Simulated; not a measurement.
# A low-energy model for AgBr (F-43m): bands, U and J

Wanted: the parameters of a Hubbard-Kanamori model for AgBr (F-43m).

Method: non-magnetic LDA, then constrained RPA, plane waves, PAW.

## Step 1: The structure

The structure is cubic, space group F-43m (No. 216). The conventional cell has a = 6.240 Å, b = 6.240 Å, c = 6.240 Å, α = 90.00°, β = 90.00°, γ = 90.00°. Nearest to Ag lie 4 Br at 2.70 Å. Nearest to Br lie 4 Ag at 2.70 Å. Farther neighbours and most contacts between anions are not listed.

Coordinates:

```cif
data_structure
_symmetry_space_group_name_H-M 'P 1'
_symmetry_Int_Tables_number 1
_cell_length_a 4.4122
_cell_length_b 4.4122
_cell_length_c 4.4122
_cell_angle_alpha 60.000
_cell_angle_beta 60.000
_cell_angle_gamma 60.000
_cell_volume 60.74
loop_
_atom_site_label
_atom_site_type_symbol
_atom_site_fract_x
_atom_site_fract_y
_atom_site_fract_z
_atom_site_occupancy
Ag1 Ag 0.00000 0.00000 0.00000 1
Br2 Br 0.75000 0.75000 0.75000 1
```

The cell and positions are those that the Materials Project relaxed with its own functionals (PBE, PBE+U or r2SCAN), kept fixed. This is not the form that AgBr usually takes at ambient conditions. The default PAW set here is soft_2. Its files were made with PBE.

## Step 2: LDA bands and orbital weights

This step: DFT, LDA, plane waves, PAW.

input.yaml reads:

```yaml
crystal:
  lattice:
    - [-3.11989634, -3.11989634, 0.0]
    - [-3.11989634, 0.0, -3.11989634]
    - [0.0, -3.11989634, -3.11989634]
  atoms:
    - { symbol: Ag, position: [0.0, 0.0, 0.0] }
    - { symbol: Br, position: [0.75, 0.75, 0.75] }
kpoints:
  mp_grid: { grid: [6, 6, 6] }
  band_path:
    path:
      - [[0.0, 0.0, 0.0], [-0.5, -0.5, 0.0], [-0.375, -0.375, 0.25]]
      - [[-0.375, 0.0, 0.375], [0.0, 0.0, 0.0], [0.0, 0.0, 0.5], [-0.5, -0.25, 0.25], [-0.5, -0.5, 0.0]]
    npoints: 10
hamiltonian:
  xc: lda
scf:
  occupations: { method: gaussian, width: 0.08 }
  n_extra_bands: 19
  max_iter: 150
output:
  eigenvalues: true
  forces: true
  stress: true
  fatbands: true
  write_density: true
  write_potential: true
  elf: true
  volumetric_format: npy
```

On the command line:

```
$ dft run input.yaml --threads 4 --pin off --max-ram 9216MiB --backend cpu --events-out ev --progress --plain --runs-dir out
```

Numbers of over 12 decimals in the logs are rounded to 6 here.

Log:

```text
scf.n_extra_bands = 19 over 13 filled bands (N_el = 26.0): the run solves 32 bands
Engine: dft, aarch64-unknown-linux-gnu
Pseudopotentials: kind: paw
Pseudopotential: Ag, paw, valence charge 19, recommended cutoff 420 eV (normal), Ag.paw
Pseudopotential: Br, paw, valence charge 7, recommended cutoff 420 eV (normal), Br.paw
Functional definition: SPW92
  exchange = slater_x
  correlation = pw_c
Crystal: 2 atoms, lattice volume = 60.737 Å³
Basis set: ecut = 420 eV, 1243 PW (Γ)
Bands: 32, of which v1, the nominal top of the filled ones, is band 13 counted from 1 (12 counted from 0)
Symmetry: 24 space group operations
Space group: F-43m (ITA 216), of the structure as read, at distance tolerance 3.9e-5 Å
k-points: 16 of 216 (time reversal used)
Non-local potential: Ag, projectors of the file, l = 0: 3, l = 1: 2, l = 2: 2, l = 3: 1
Non-local potential: Br, projectors of the file, l = 0: 2, l = 1: 2, l = 2: 2
PAW form: soft (Blöchl's): semilocal exchange-correlation on the pseudo side does not see the compensation charge
PAW frozen core: Ag, regenerated for the run's functional, and the local potential with it (the file was generated under x = pbe(κ = 0.804, μ = 0.219515), c = pbe(β = 0.066725))
PAW frozen core: Br, regenerated for the run's functional, and the local potential with it (the file was generated under x = pbe(κ = 0.804, μ = 0.219515), c = pbe(β = 0.066725))
PAW one-centre angular grid: Ag, 590 points (default); XC on 64 Gauss nodes
PAW one-centre angular grid: Br, 110 points (default); XC on 64 Gauss nodes
Initial density: superposition of atomic densities (neutral atoms: chi_scale 0, normalization atom), corrected by the library's trained network
Initial wavefunctions: pseudopotential atomic-orbital guess
Functional: x = slater, c = lda
SCF iter   1: F=—  HF=-10152.345564 eV  |F-HF|=—  |Δ(HF+E_count)|=         —  Δρ=7.95e-3  dr2=3.39e-2  ethr=1.77e-3  ⟨swp⟩=5.8  Hψ=2311  notcnv=0  defer=117
preconditioner: auto → none  [insulator: Δε(μ)=0.677 eV  Ē_g=19.233 eV  σ=0.080 eV  W_gap=1.00  n_scr=14 (ndim 8)  ℏωp=20.2 eV  f_vac=0.194  D(μ)=0.00/eV (n_scr^D=0)  ε∞_Penn≈2.1]
SCF iter   2: F=—  HF=-10152.339019 eV  |F-HF|=—  |Δ(HF+E_count)|=   6.54e-3  Δρ=3.98e-3  dr2=6.40e-3  ethr=1.31e-4  ⟨swp⟩=2.9  Hψ=912  notcnv=0  defer=196
SCF iter   3: F=—  HF=-10152.337274 eV  |F-HF|=—  |Δ(HF+E_count)|=   1.74e-3  Δρ=1.62e-3  dr2=8.09e-4  ethr=2.46e-5  ⟨swp⟩=2.6  Hψ=469  notcnv=0  defer=196
SCF iter   4: F=—  HF=-10152.337107 eV  |F-HF|=—  |Δ(HF+E_count)|=   1.68e-4  Δρ=4.58e-4  dr2=9.46e-5  ethr=3.11e-6  ⟨swp⟩=2.5  Hψ=419  notcnv=0  defer=196
SCF iter   5: F=—  HF=-10152.337087 eV  |F-HF|=—  |Δ(HF+E_count)|=   1.97e-5  Δρ=4.98e-5  dr2=8.93e-7  ethr=3.64e-7  ⟨swp⟩=1.5  Hψ=353  notcnv=0  defer=196
SCF iter   6: F=-10152.337087 eV  HF=-10152.337087 eV  |F-HF|=1.18e-8  |Δ(HF+E_count)|=   8.53e-9  Δρ=8.23e-6  dr2=2.80e-8  ethr=3.85e-10  ⟨swp⟩=16.1  Hψ=4034  notcnv=0
SCF 1 converged in 6 iterations: F = -10152.337087 eV  dr2 = 2.80e-8
  greatest PAW one-centre occupation: 1.002 electrons in one spin orbital (limit 2), on the Ag atom at site 0 (counted from 0), in its partial waves of l = 0
NSCF: frozen V_eff on 62 k-points
SCF converged after 6 iterations
Free energy (F): -10152.337087 eV
Harris-Foulkes:  -10152.337087 eV  (|F-HF|=1.18e-8)
Internal energy: -10152.337087 eV  (E = F + TS)
E sigma→0 (E₀):  -10152.337087 eV
Fermi energy:    5.033229 eV
--- Per-component energies (eV) ---
  E_band       = -448.638465
  E_kinetic    = 660.860456
  E_local      = -3863.029157  (includes V_loc(G=0)·N_el)
  E_nonlocal   = 161.133751
  E_hartree    = 1679.125156
  E_xc         = -442.214292
  E_vxc        = -336.045854  (∫ρ·V_xc dr)
  E_paw        = -5933.998697  (= ΣΔE_a)
  E_vpaw       = -429.818829  (= ΣTr[D̂ρ^β])
  E_aug_tail   = 0.000258  (compensation charges beyond the density's cutoff)
  E_ewald      = -2415.145881
  E_core_change = 0.931319  (= ΣΔE_core)
  E_smearing   = -0.000000  (= −TS)
  E_closure    = 0.000000  (closes the sum)
  Σ components = -10152.337087   (vs F -10152.337087, Δ=0.00e0)
--- Forces (eV/Å), atoms counted from 1 ---
  atom   1  Ag    -0.00000000     0.00000000    -0.00000000
  atom   2  Br     0.00000000     0.00000000     0.00000000
  max |Σ_I F_I| component: 1.19e-16 eV/Å
--- Stress (GPa, compression-positive) ---
       -3.535546      -0.000000      -0.000000
       -0.000000      -3.535546      -0.000000
       -0.000000      -0.000000      -3.535546
  P = ⅓ Tr σ = -3.5355 GPa (-35.355 kbar)
--- Band table (eV; the first three rows and the last of 16) ---
  k-point 0: bands = [... 9 lower, 2.1851, 4.6360, 4.6360, 4.6360, 5.4217, 11.7046, 11.7046, 11.7046, ... 15 higher]
  k-point 1: bands = [... 9 lower, 2.1801, 3.7914, 4.4873, 4.4873, 6.3701, 11.0959, 11.9484, 11.9484, ... 15 higher]
  k-point 2: bands = [... 9 lower, 2.2008, 2.7897, 4.1794, 4.1794, 7.3734, 10.8976, 12.1526, 12.1526, ... 15 higher]
  k-point 15: bands = [... 9 lower, 2.3817, 2.4104, 2.8547, 3.3525, 9.5999, 9.6435, 12.4414, 12.6201, ... 15 higher]
```

The job ended after 3.7 s (4 threads of Arm Neoverse V1, shared host; peak memory 0.35 GiB).

This step gave:

- pressure: -3.536 GPa
- filled bands: 13
- gap: 0.7858 eV
- valence top at: Γ
- conduction bottom at: Γ
- least direct gap: 0.7858 eV

The gap is direct, at Γ.

The electronic bands at the labelled points (eV, zero at the Fermi level):

| point | band 10 | band 11 | band 12 | band 13 | band 14 | band 15 | band 16 | band 17 |
| --- | --- | --- | --- | --- | --- | --- | --- | --- |
| Γ | -2.85 | -0.40 | -0.40 | -0.40 | 0.39 | 6.67 | 6.67 | 6.67 |
| halfway | -2.79 | -1.56 | -1.14 | -1.14 | 2.52 | 5.02 | 7.77 | 7.77 |
| X | -2.73 | -2.43 | -1.92 | -1.92 | 3.69 | 4.29 | 7.83 | 9.64 |
| halfway | -2.75 | -2.58 | -1.94 | -1.82 | 3.92 | 4.41 | 7.75 | 9.12 |
| U | -2.80 | -2.61 | -1.99 | -1.59 | 4.15 | 4.88 | 7.42 | 8.52 |
| jump to K | -2.80 | -2.61 | -1.99 | -1.59 | 4.15 | 4.88 | 7.42 | 8.52 |
| halfway | -2.81 | -1.90 | -1.30 | -0.72 | 2.57 | 5.75 | 6.57 | 7.30 |
| Γ | -2.85 | -0.40 | -0.40 | -0.40 | 0.39 | 6.67 | 6.67 | 6.67 |
| halfway | -2.85 | -1.77 | -0.70 | -0.70 | 1.91 | 5.82 | 7.07 | 7.07 |
| L | -2.80 | -2.72 | -1.02 | -1.02 | 2.62 | 6.23 | 7.08 | 7.08 |
| halfway | -2.80 | -2.63 | -1.66 | -1.30 | 3.69 | 5.65 | 6.50 | 7.85 |
| W | -2.64 | -2.55 | -2.31 | -1.63 | 4.67 | 5.23 | 6.54 | 7.50 |
| halfway | -2.71 | -2.59 | -2.08 | -1.74 | 4.23 | 4.47 | 7.67 | 8.09 |
| X | -2.73 | -2.43 | -1.92 | -1.92 | 3.69 | 4.29 | 7.83 | 9.64 |

Of the projections kept (Ag 4d, Br 4p), the largest for each band there; the rest of the weight can lie on other orbitals:

```
point     band 10     band 11     band 12     band 13     band 14     band 15     band 16     band 17
    Γ  Ag 4d 1.00  Br 4p 0.57  Br 4p 0.57  Br 4p 0.57           -           -           -           -
    X  Ag 4d 1.00  Ag 4d 0.78  Ag 4d 0.56  Ag 4d 0.56  Ag 4d 0.01  Br 4p 0.21  Br 4p 0.04  Br 4p 0.01
    U  Ag 4d 1.00  Ag 4d 0.96  Ag 4d 0.64  Ag 4d 0.52  Br 4p 0.13  Br 4p 0.11  Br 4p 0.02  Br 4p 0.01
    K  Ag 4d 1.00  Ag 4d 0.96  Ag 4d 0.64  Ag 4d 0.52  Br 4p 0.13  Br 4p 0.11  Br 4p 0.02  Br 4p 0.01
    Γ  Ag 4d 1.00  Br 4p 0.57  Br 4p 0.57  Br 4p 0.57           -           -           -           -
    L  Ag 4d 1.00  Ag 4d 0.98  Br 4p 0.54  Br 4p 0.54  Br 4p 0.13  Br 4p 0.05  Br 4p 0.01  Br 4p 0.01
```

ELF in the ac plane of a cell with a along [110], b along [-110] and c along [001] of the cube at fractional y = 0.000, with atoms of Ag and Br within 0.2 Å of it. It is the smooth field of the valence electrons, not physical close to the nuclei.

Values, 9 rows by 16 columns, each cell a mean:
```
0.61 0.38 0.16 0.09 0.08 0.12 0.31 0.56 0.61 0.38 0.16 0.09 0.08 0.12 0.31 0.56
0.23 0.17 0.09 0.02 0.01 0.07 0.15 0.21 0.23 0.17 0.09 0.02 0.01 0.07 0.15 0.21
0.06 0.04 0.02 0.01 0.01 0.01 0.03 0.05 0.06 0.04 0.02 0.01 0.01 0.01 0.03 0.05
0.01 0.01 0.02 0.04 0.04 0.02 0.01 0.01 0.01 0.01 0.02 0.04 0.04 0.02 0.01 0.01
0.01 0.05 0.23 0.41 0.43 0.30 0.10 0.01 0.01 0.05 0.23 0.41 0.43 0.30 0.10 0.01
0.03 0.29 0.70 0.79 0.75 0.75 0.44 0.07 0.03 0.29 0.70 0.79 0.75 0.75 0.44 0.07
0.10 0.38 0.80 0.32 0.15 0.75 0.55 0.12 0.10 0.38 0.80 0.32 0.15 0.75 0.55 0.12
0.30 0.23 0.62 0.69 0.63 0.75 0.29 0.26 0.30 0.23 0.62 0.69 0.63 0.75 0.29 0.26
0.69 0.39 0.23 0.51 0.58 0.28 0.29 0.62 0.69 0.39 0.23 0.51 0.58 0.28 0.29 0.62
```
Columns run along a (8.8 Å), rows up along c (6.2 Å), edges of the conventional cell, whose origin can differ from the input's. Atoms in or near the plane, at fractional coordinates: Ag at (0.50, 0.00), Ag at (0.00, 0.00), Br at (0.75, 0.25), Br at (0.25, 0.25).

Valence density in the ac plane of a cell with a along [110], b along [-110] and c along [001] of the cube at fractional y = 0.000, with atoms of Ag and Br within 0.2 Å of it. It is the smooth field of the valence electrons, not physical close to the nuclei.

Values in e/Å³, 9 rows by 16 columns, each cell a mean:
```
 9  2  0  0  0  0  1  7  9  2  0  0  0  0  1  7
 1  0  0  0  0  0  0  0  1  0  0  0  0  0  0  0
 0  0  0  0  0  0  0  0  0  0  0  0  0  0  0  0
 0  0  0  0  0  0  0  0  0  0  0  0  0  0  0  0
 0  0  0  0  0  0  0  0  0  0  0  0  0  0  0  0
 0  0  0  1  1  0  0  0  0  0  0  1  1  0  0  0
 0  0  1  1  1  1  0  0  0  0  1  1  1  1  0  0
 1  0  1  1  1  1  0  1  1  0  1  1  1  1  0  1
13  3  0  0  0  0  1  9 13  3  0  0  0  0  1  9
```
Columns run along a (8.8 Å), rows up along c (6.2 Å), edges of the conventional cell, whose origin can differ from the input's. Atoms in or near the plane, at fractional coordinates: Ag at (0.50, 0.00), Ag at (0.00, 0.00), Br at (0.75, 0.25), Br at (0.25, 0.25).

## Step 3: Constrained RPA: Ag d, bands v5 to v1, 6×6×6 mesh, medium accuracy

Constrained RPA screens the interaction with every transition except those inside the target bands, which a later many-body model would treat itself.

This step: constrained RPA on LDA, plane waves, PAW.

input.yaml, the sections that differ from step 2:

```yaml
kpoints:
  mp_grid: { grid: [6, 6, 6] }
output:
  crpa:
    kmesh: [6, 6, 6]
    target_bands: [v5, v1]
    projections: [{ species: Ag, l: d, shell: 4 }]
  local_orbitals:
    kmesh: [6, 6, 6]
    orbitals: [{ species: Ag, l: d, shell: 4 }]
    window: { bands: [v5, v1] }
    seedname: lo
# crystal, hamiltonian, scf: as in step 2
```

Log:

```text
[...]
Crystal: 2 atoms, lattice volume = 60.737 Å³
Basis set: ecut = 420 eV, 1243 PW (Γ)
Bands: 32, of which v1, the nominal top of the filled ones, is band 13 counted from 1 (12 counted from 0)
Symmetry: 24 space group operations
[...]
k-points: 16 of 216 (time reversal used)
[...]
SCF iter   1: F=—  HF=-10152.345564 eV  |F-HF|=—  |Δ(HF+E_count)|=         —  Δρ=7.95e-3  dr2=3.39e-2  ethr=1.77e-3  ⟨swp⟩=5.8  Hψ=2311  notcnv=0  defer=117
[...]
SCF iter   6: F=-10152.337087 eV  HF=-10152.337087 eV  |F-HF|=1.16e-8  |Δ(HF+E_count)|=   8.40e-9  Δρ=8.20e-6  dr2=2.77e-8  ethr=3.85e-10  ⟨swp⟩=9.8  Hψ=2867  notcnv=0
SCF 1 converged in 6 iterations: F = -10152.337087 eV  dr2 = 2.77e-8
[...]
NSCF: frozen V_eff on 19 k-points
[...]
cRPA screening: q 1/216
cRPA screening: q 2/216
cRPA screening: q 10/216 (q-point 3)
cRPA screening: q 18/216 (q-point 4)
cRPA screening: q 22/216 (q-point 8)
cRPA screening: q 28/216 (q-point 9)
cRPA screening: q 52/216 (q-point 10)
cRPA screening: q 76/216 (q-point 11)
cRPA screening: q 100/216 (q-point 12)
cRPA screening: q 112/216 (q-point 15)
cRPA screening: q 118/216 (q-point 16)
cRPA screening: q 142/216 (q-point 17)
cRPA screening: q 154/216 (q-point 22)
cRPA screening: q 157/216 (q-point 52)
cRPA screening: q 181/216 (q-point 53)
cRPA screening: q 205/216 (q-point 59)
SCF converged after 6 iterations
Free energy (F): -10152.337087 eV
[...]
Internal energy: -10152.337087 eV  (E = F + TS)
E sigma→0 (E₀):  -10152.337087 eV
Fermi energy:    5.033229 eV
[...]
--- Band table (eV; the first three rows and the last of 16) ---
  k-point 0: bands = [... 9 lower, 2.1851, 4.6360, 4.6360, 4.6360, 5.4217, 11.7046, 11.7046, 11.7046, ... 15 higher]
  k-point 1: bands = [... 9 lower, 2.1801, 3.7914, 4.4873, 4.4873, 6.3701, 11.0959, 11.9484, 11.9484, ... 15 higher]
  k-point 2: bands = [... 9 lower, 2.2008, 2.7897, 4.1794, 4.1794, 7.3734, 10.8976, 12.1526, 12.1526, ... 15 higher]
  k-point 15: bands = [... 9 lower, 2.3817, 2.4104, 2.8547, 3.3525, 9.5999, 9.6435, 12.4414, 12.6201, ... 15 higher]
--- cRPA (band scheme, projected local orbitals): target bands 9..13 (1-based), 5 Wannier function(s), 6×6×6 mesh, 26 bands' worth read of 31 solved, ecut_chi 136.0 eV, v(q+G=0) probe_charge, pair densities all_electron ---
  bands read: the sum over 26 bands ends inside a degenerate multiplet in 9 slots, whose members it reads at an even weight; the widest, k=0: bands 25 to 27 (counted from 1) at 2/3 each
  χ-basis size per q: N_G = 214..229
  window electrons = 10.0000, filled by tetrahedron_uncorrected; constrained ε̄⁻¹(q = 0, 0) head = 0.167112; min gauge Gram eig = 0.4243
  Kanamori averages over each shell's own Wannier functions (sites counted from 0, functions from 1):
    Site 0, 4D, 5 of 5 d orbitals (Wannier functions 1, 2, 3, 4, 5; wannier90's mr 1, 2, 3, 4, 5):
      screened: U = 4.1771 eV, U' = 3.4520 eV, J = 0.3502 eV
      screened d-shell averages: U_bar = F0 = 3.5970 eV, J_bar = 0.4952 eV
      screened, to within: U = 3.7e-3 eV, U' = 3.6e-3 eV, J = 4.7e-4 eV
      screened d-shell averages, to within: U_bar = 2.9e-3 eV, J_bar = 6.6e-4 eV
      bare: V = 13.2940 eV, V' = 12.2401 eV, J = 0.4845 eV
      bare d-shell averages: V_bar = F0 = 12.4509 eV, J_bar = 0.6952 eV
  Hermiticity witness max|P − P†| over intra, direct and exchange elements: 1.42e-14 eV (screened), 8.74e-19 eV (bare)
  Reality witness max|Im| over intra, direct and exchange elements: 4.09e-13 eV (screened), 1.27e-13 eV (bare)
```

Run time: 6.6 min. Hardware: 4 threads; peak memory 0.62 GiB.

Numbers from this step:

* U: 4.177 eV
* U prime (inter-orbital): 3.452 eV
* J: 0.3502 eV
* bare V: 13.29 eV
* bare J: 0.4845 eV
* stated bound on U: 0.003606 eV
* U over bare V: 0.3142
* electrons in the window: 10
* head of the constrained inverse dielectric matrix: 0.1671
* least eigenvalue of the projection's overlap: 0.4243
* target functions: 5
* bands in the sums: 26
* r.m.s. miss of the model bands: 0.008169 eV
* width of the target bands: 2.542 eV
* weight of the projected orbitals in the window: 0.7508

On the Ag d shell, screening brings the on-site interaction from 13.3 eV down to U = 4.18 eV.

Kanamori averages over each shell's functions. Crpa shells, by row:

```csv
site,element,shell,orbitals,U (eV),U' (eV),J (eV),bare V (eV),bare V' (eV),bare J (eV),bound on U (eV)
1,Ag,4D,5,4.177,3.452,0.3502,13.29,12.24,0.4845,0.003606
```

Density-density elements U_iijj, eV. U matrix, by row:

```
   orbital  Ag1 dz2  Ag1 dxz  Ag1 dyz  Ag1 dx2-y2  Ag1 dxy
   Ag1 dz2    5.229    3.661    3.661       4.157     3.43
   Ag1 dxz    3.661    3.476    2.953       3.507    2.953
   Ag1 dyz    3.661    2.953    3.476       3.507    2.953
Ag1 dx2-y2    4.157    3.507    3.507       5.229    3.738
   Ag1 dxy     3.43    2.953    2.953       3.738    3.476
```

Exchange elements U_ijji, eV. J matrix, by row:

```
   orbital  Ag1 dz2  Ag1 dxz  Ag1 dyz  Ag1 dx2-y2  Ag1 dxy
   Ag1 dz2        -    0.284    0.284       0.536     0.41
   Ag1 dxz    0.284        -    0.337       0.368    0.337
   Ag1 dyz    0.284    0.337        -       0.368    0.337
Ag1 dx2-y2    0.536    0.368    0.368           -    0.242
   Ag1 dxy     0.41    0.337    0.337       0.242        -
```

Projected local orbitals of the target window. Electronic bands along the path, in eV, zero at the Fermi level; # counts the bands kept:

```
    point     #2     #3     #4     #5
        Γ  -2.85  -0.40  -0.40  -0.40
  halfway  -2.79  -1.59  -1.14  -1.14
        X  -2.73  -2.43  -1.92  -1.92
  halfway  -2.75  -2.58  -1.94  -1.83
        U  -2.79  -2.61  -1.98  -1.59
jump to K  -2.79  -2.61  -1.98  -1.59
  halfway  -2.81  -1.89  -1.30  -0.72
        Γ  -2.85  -0.40  -0.40  -0.40
  halfway  -2.85  -1.80  -0.69  -0.69
        L  -2.80  -2.72  -1.02  -1.02
  halfway  -2.80  -2.63  -1.66  -1.30
        W  -2.64  -2.55  -2.32  -1.62
  halfway  -2.71  -2.59  -2.08  -1.74
        X  -2.73  -2.43  -1.92  -1.92
```

The same for Kohn-Sham, solved directly:

```
point     #2     #3     #4     #5
    Γ  -2.85  -0.40  -0.40  -0.40
    X  -2.73  -2.43  -1.92  -1.92
    U  -2.80  -2.61  -1.99  -1.59
    K  -2.80  -2.61  -1.99  -1.59
    Γ  -2.85  -0.40  -0.40  -0.40
    L  -2.80  -2.72  -1.02  -1.02
    W  -2.64  -2.55  -2.31  -1.63
    X  -2.73  -2.43  -1.92  -1.92
```

The first set of electronic bands as a text plot (rows in eV):

```
   -0.5 |**                         ******
   -0.6 |  *                     *****    **
   -0.7 |   *                               *
   -0.8 |  *                    * **     *   *
   -0.9 |    **                *    *         *
   -1.0 |                        *             ****
   -1.1 |   *  *             **           *       ***
   -1.2 |                   *                      * *
   -1.3 |    **                 * **                * *
   -1.4 |       *          *                           *
   -1.5 |                                  *         *  *
   -1.6 |      * *       **    * *                    *  ***
   -1.7 |         **    *                                   **
   -1.8 |       *   *  *     **             *          *      **
   -1.9 |            ****** *   *                              **
   -2.0 |        *         *                 *          *     *
   -2.1 |                      *                             *
   -2.3 |         **                                     * **
   -2.4 |           *        **               *           *
   -2.5 |            **     *                                  **
   -2.6 |              *  **                   *       ***** **
   -2.7 |               **                      *******  *****
   -2.8 |   **************** *****            ***********    ****
   -2.9 |***********     *********************       ********
         Γ           X  U|K            Γ         L        W     X
```

Onsite levels, by row:

```
   orbital  level less Fermi level (eV)
   Ag1 dz2                       -2.573
   Ag1 dxz                       -1.845
   Ag1 dyz                       -1.845
Ag1 dx2-y2                       -2.573
   Ag1 dxy                       -1.845
```

Largest distinct elements between sites. Hoppings, by row:

```
      from          to    cell  distance (Å)   t (eV)
   Ag1 dxz     Ag1 dxz  0 1 -1         4.412   0.1524
   Ag1 dyz     Ag1 dxy   0 1 0         4.412   0.1219
   Ag1 dz2     Ag1 dxy  -1 0 0         4.412   -0.121
   Ag1 dz2     Ag1 dyz  0 -1 1         4.412   0.1142
Ag1 dx2-y2     Ag1 dyz  1 -1 0         4.412   0.1048
Ag1 dx2-y2     Ag1 dxy   0 1 0         4.412   0.0842
   Ag1 dz2     Ag1 dxy   0 1 0         4.412   0.0825
   Ag1 dxz     Ag1 dz2  1 0 -1         4.412  -0.0605
Ag1 dx2-y2  Ag1 dx2-y2  0 1 -1         4.412  -0.0499
   Ag1 dxy     Ag1 dxy   1 0 0         4.412   0.0456
   Ag1 dz2     Ag1 dz2   0 1 0         4.412  -0.0372
   Ag1 dz2     Ag1 dxz   0 0 1         4.412   0.0317
```

(Continued in part 2 of 2.)

[Paths, hosts, dates, memory and timing lines, banners, echoed tables and standing remarks are left out of the program output.]

[Logs are printed without paths, hosts, clocks, repeated set-up lines and the standing remarks that a program may print on its own settings, such as how far it seeks lower states.]

[Runs of the session that timed out or met a known fault of the program may be left out.]

[Hosts, paths, dates, database ids (printed as entryN), source tags and the programs' standing remarks are cut or masked in the printed files.]
